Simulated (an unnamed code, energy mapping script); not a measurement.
# EuS in the rock-salt structure: exchange couplings from total energies, part 3 of 3

Wanted: the magnetic order of EuS in the rock-salt structure, its couplings and an estimate of its ordering temperature, by RPBE+U (6 eV).

RPBE with U = 6 eV on Eu f, ortho-atomic projectors; plane waves, U on orthogonalised atomic orbitals unless named otherwise, collinear spin, no spin–orbit coupling.

So far. Step 10 (Uncompensated ++− start in cell D (6 atoms)): The run ends ferrimagnetic, 2.57 meV a magnetic atom above the parallel order of its cell. Step 11 (Parallel start in cell E (6 atoms)): The run ends ferromagnetic. For each magnetic atom its energy differs from the parallel run of the first cell by -0.07 meV, an error that one common reference would have brought in.

## 12. Run 10 (uncompensated ++−; cell E, 6 atoms)

This order reverses 5.33 of the 12 neighbours at 4.24 Å, 1.33 of the 6 neighbours at 6.00 Å and 16 of the 24 neighbours at 7.35 Å, counted for an average magnetic atom.

input.yaml

```yaml
crystal:
  lattice:
    - [0.0, 2.998857262, 2.998857262]
    - [0.0, 2.998857262, -2.998857262]
    - [-8.996571786, -2.998857262, 0.0]
  atoms:
    - { symbol: Eu, position: [0.0, 0.0, 0.0], spin: 7.0 }
    - { symbol: Eu, position: [0.333333333, 0.333333333, 0.666666667], spin: 7.0 }
    - { symbol: Eu, position: [0.666666667, 0.666666667, 0.333333333], spin: -7.0 }
    - { symbol: S, position: [0.833333333, 0.833333333, 0.666666667] }
    - { symbol: S, position: [0.166666667, 0.166666667, 0.333333333] }
    - { symbol: S, position: [0.5, 0.5, 0.0] }
magnetization:
  spin_polarized: true
kpoints:
  mp_grid: { grid: [6, 6, 6] }
hamiltonian:
  xc: rpbe
  hubbard:
    sites:
      - { species: Eu, l: f, u_eff: 6.0 }
      - { site: 0, l: f, u_eff: 6.0, starting_ns: [{ spin: up, occupation_matrix: eu1_major }, { spin: down, occupation_matrix: eu1_minor }] }
      - { site: 1, l: f, u_eff: 6.0, starting_ns: [{ spin: up, occupation_matrix: eu1_major }, { spin: down, occupation_matrix: eu1_minor }] }
      - { site: 2, l: f, u_eff: 6.0, starting_ns: [{ spin: up, occupation_matrix: eu1_minor }, { spin: down, occupation_matrix: eu1_major }] }
    projectors: ortho-atomic
    occupation_matrices:
      eu1_major:
        matrix:
          - [0.993, 0.0, 0.0, 0.0, 0.0, 0.0, 0.0]
          - [0.0, 0.994, 0.0, 0.0, 0.0, 0.001, 0.0]
          - [0.0, 0.0, 0.994, 0.0, 0.0, 0.0, -0.001]
          - [0.0, 0.0, 0.0, 0.995, 0.0, 0.0, 0.0]
          - [0.0, 0.0, 0.0, 0.0, 0.996, 0.0, 0.0]
          - [0.0, 0.001, 0.0, 0.0, 0.0, 0.994, 0.0]
          - [0.0, 0.0, -0.001, 0.0, 0.0, 0.0, 0.994]
      eu1_minor:
        matrix:
          - [0.003, 0.0, 0.0, 0.0, 0.0, 0.0, 0.0]
          - [0.0, 0.002, 0.0, 0.0, 0.0, -0.001, 0.0]
          - [0.0, 0.0, 0.002, 0.0, 0.0, 0.0, 0.001]
          - [0.0, 0.0, 0.0, 0.001, 0.0, 0.0, 0.0]
          - [0.0, 0.0, 0.0, 0.0, 0.001, 0.0, 0.0]
          - [0.0, -0.001, 0.0, 0.0, 0.0, 0.002, 0.0]
          - [0.0, 0.0, 0.001, 0.0, 0.0, 0.0, 0.002]
scf:
  occupations: { method: fermi_dirac, width: 0.05 }
output:
  eigenvalues: true
```

Started as:

```bash
> dft run input.yaml --threads 4 --pin off --max-ram 8192MiB --backend cpu --events-out ev --progress --plain --runs-dir out
```

Numbers of over 12 decimals in the logs are rounded to 6 here.

Output:

```text
[...]
Crystal: 6 atoms, lattice volume = 161.815 Å³
Basis set: ecut = 420 eV, 3159 PW (Γ)
Bands: 54, of which v1, the nominal top of the filled ones, is band 35 counted from 1 (34 counted from 0)
Symmetry: 8 space group operations
k-points: 46 of 216
[...]
Starting moments: Σ|m| = 21 μB on 3 of 6 sites
[...]
k-point 0 ↑: bands = [... 31 lower, 8.0214, 8.0214, 8.4818, 8.4818, 8.6596, 8.7308, 8.7308, 10.0735, ... 15 higher]
  k-point 1 ↑: bands = [... 31 lower, 8.0160, 8.0160, 8.4858, 8.4858, 8.5183, 8.7074, 8.7074, 9.9893, ... 15 higher]
  k-point 2 ↑: bands = [... 31 lower, 8.0020, 8.0020, 8.2968, 8.4959, 8.4959, 8.6598, 8.6598, 9.8886, ... 15 higher]
  k-point 45 ↓: bands = [... 31 lower, 10.0690, 11.1529, 11.6031, 13.7622, 13.8400, 14.0177, 14.0650, 14.2326, ... 15 higher]
Occupation matrices written to <dir>
[key lines of the parts left out:]
SCF converged after 17 iterations
Magnetization: 7.0000 μB (38.0000 up, 31.0000 down)
Free energy (F): -29060.548494 eV
Fermi energy:    9.309792 eV
```

Elapsed: 33 s, on 4 threads of Arm Neoverse V1, shared host; peak memory 1 GiB; 2.1 min of CPU time.

The run ends ferrimagnetic, 4.13 meV a magnetic atom above the parallel order of its cell.

## 13. Mapping onto a Heisenberg model

Each energy difference is a sum of couplings weighted by the pairs that the order reverses. A few near shells are fitted to the differences by least squares. Energies are those extrapolated to zero occupation width, not the free energies F.

The orders side by side; each is measured from the parallel order in the same cell and on the same mesh:

```
                      order  atoms  energy (meV a magnetic atom)  moments (μB)  moments kept as typed  opposed neighbours at 4.24, 6.00, 7.35 Å
         parallel in cell A      4                          0.00          6.89                    yes                                   0, 0, 0
   compensated +− in cell A      4                          6.45          6.88                    yes                                  8, 0, 16
         parallel in cell B      4                          0.00          6.89                    yes                                   0, 0, 0
   compensated +− in cell B      4                          3.79          6.89                    yes                                  6, 6, 12
         parallel in cell C      6                          0.00          6.89                    yes                                   0, 0, 0
uncompensated ++− in cell C      6                          4.96          6.88                    yes                             6.67, 2.67, 8
         parallel in cell D      6                          0.00          6.89                    yes                                   0, 0, 0
uncompensated ++− in cell D      6                          2.57          6.89                    yes                                  4, 4, 12
         parallel in cell E      6                          0.00          6.89                    yes                                   0, 0, 0
uncompensated ++− in cell E      6                          4.13          6.88                    yes                            5.33, 1.33, 16
```

The Heisenberg fit (each pair counts twice, positive J is ferromagnetic):

```
 pair  distance (Å)  neighbours  J (meV)
Eu–Eu          4.24          12    0.402
Eu–Eu          6.00           6  -0.0865
Eu–Eu          7.35          24  0.00141
```

Adding the shell at 8.48 Å gives 0.40, -0.087, 0.0012 and 0.0045 meV and a mean-field temperature of 33.8 K.

In mean field these couplings order at 33.6 K, at q = 0 (the pattern repeats with the chemical cell).

## 14. Ordering temperature by Monte Carlo

Mean field ignores fluctuations and overstates the ordering temperature, so the model is also sampled. The heat capacity peaks where order sets in.

Classical unit spins with these couplings on 8×8×8 copies of a cell that holds the lowest order (512 spins), heat-bath sweeps, cooled from random directions, 1009 sweeps to settle and 3027 measured at each temperature, averaged over 4 runs.

```
T (K)  order along the lowest pattern  net moment  heat capacity (k_B a spin)
 4.03                            0.95        0.95                        1.02
 6.89                            0.91        0.91                        1.08
 11.2                            0.84        0.84                        1.16
 14.0                            0.79        0.79                        1.29
 16.9                            0.73        0.73                        1.35
 21.2                            0.61        0.61                        1.76
 24.0                            0.48        0.48                        2.02
 26.9                            0.28        0.28                        1.68
 29.8                            0.16        0.16                        0.68
 34.1                            0.11        0.11                        0.35
 36.9                            0.09        0.09                        0.27
```

The smoothed heat capacity peaks at 24.6 K.

## 15. Against another level

The first set of orders, under PBE+U (6 eV), took 16 min of CPU time summed over its finished orders (seed run apart), these 16 min.

```
                           quantity  this set  first set
                   J at 4.24 Å, meV     0.402      0.382
                   J at 6.00 Å, meV   -0.0865    -0.0909
                   J at 7.35 Å, meV   0.00141     3.5e-4
ordering temperature, mean field, K      33.6       31.3
 heat-capacity peak, Monte Carlo, K      24.6       22.9
```

The coupling that led in the first set goes from 0.382 to 0.402 meV.

## 16. Summary of results

```json
{
 "lowest order tried": "parallel",
 "largest fitted value, Eu–Eu at 4.24 Å": "0.402 meV",
 "ordering temperature, mean field": "33.6 K",
 "heat-capacity peak, Monte Carlo": "24.6 K"
}
```

In words: Of the orders tried, EuS in the rock-salt structure prefers parallel moments under RPBE+U (6 eV), and the heat capacity of the fitted model peaks near 25 K (Monte Carlo, classical spins). The coupling at 4.24 Å is 1.1 times that of the first set, at 0.97 times the CPU time. The largest fitted coupling is the Eu–Eu pair at 4.24 Å, ferromagnetic at 0.40 meV, across a ligand at about 90°. The orders also reverse pairs at 8.48 Å, which are not fitted, so the fitted values hold their part too. With 5 differences for 3 couplings the fit misses by 0.035 meV at most, a small part of the spread. Moments change by under 0.1 % against the parallel run of the same cell, so their size stays put. Monte Carlo puts the peak at 0.73 of the mean-field temperature, since mean field leaves out fluctuations. In tests on simple cubic and body-centred models such peaks lay 5 to 6 % under the bulk value. The parallel order holds 7 μB a magnetic atom, spin 3.5; the common factor (S+1)/S would raise the classical 24.6 K to 31.6 K, a correction that often overshoots. The classical value and the one scaled by (S+1)/S differ by a factor of 1.3, so closeness of either to the measured temperature is partly a matter of convention. The cell was built from a prototype and relaxed; a distortion that needs a larger cell, or another structure that the compound may prefer, is not captured.

1 further run of the session is left out of this account and of its counts and ranges: runs hit by known faults of a program or its files, repeats, responses too ill-conditioned to give a U, cells squeezed past sense, harmless faults, or fits whose shells could not be counted again from the structure.

Comparison with the measured values:

| quantity | measured | PBE (U 6 eV) | RPBE+U (6 eV), Monte Carlo | RPBE+U (6 eV), Monte Carlo × (S+1)/S |
| --- | --- | --- | --- | --- |
| lattice constant a (Å) | 5.9691 | 5.998 (+0.5 %) | - | - |
| ordering temperature (spin model) (K) | 16.6 | - | 24.6 (+48.2 %) | 31.6 (+90.5 %) |

Measured values from pmc:9457925 (2022) and arxiv:0809.2529 (2008).

How well it matches: The lattice constant a is off by +0.5 %. The ordering temperature is off by +48.2 % at RPBE+U (6 eV), Monte Carlo: a clear miss. The grades are ours: good and fair within 0.7 and 1.5 % for the lattice constant a. For lattice constants the calculation has a static lattice, without zero-point motion or thermal expansion.

[Logs and program files are shortened in this print: banners, set-up blocks, solver, clock and traceback lines can be left out without a mark of their own.]

[Logs are printed without paths, hosts, clocks, repeated set-up lines and the standing remarks that a program may print on its own settings, such as how far it seeks lower states.]

[Hosts, paths, dates, database ids (printed as entryN), source tags and the programs' standing remarks are cut or masked in the printed files.]

[Where a cell is said to come from a database of computed structures, the database is the Materials Project.]
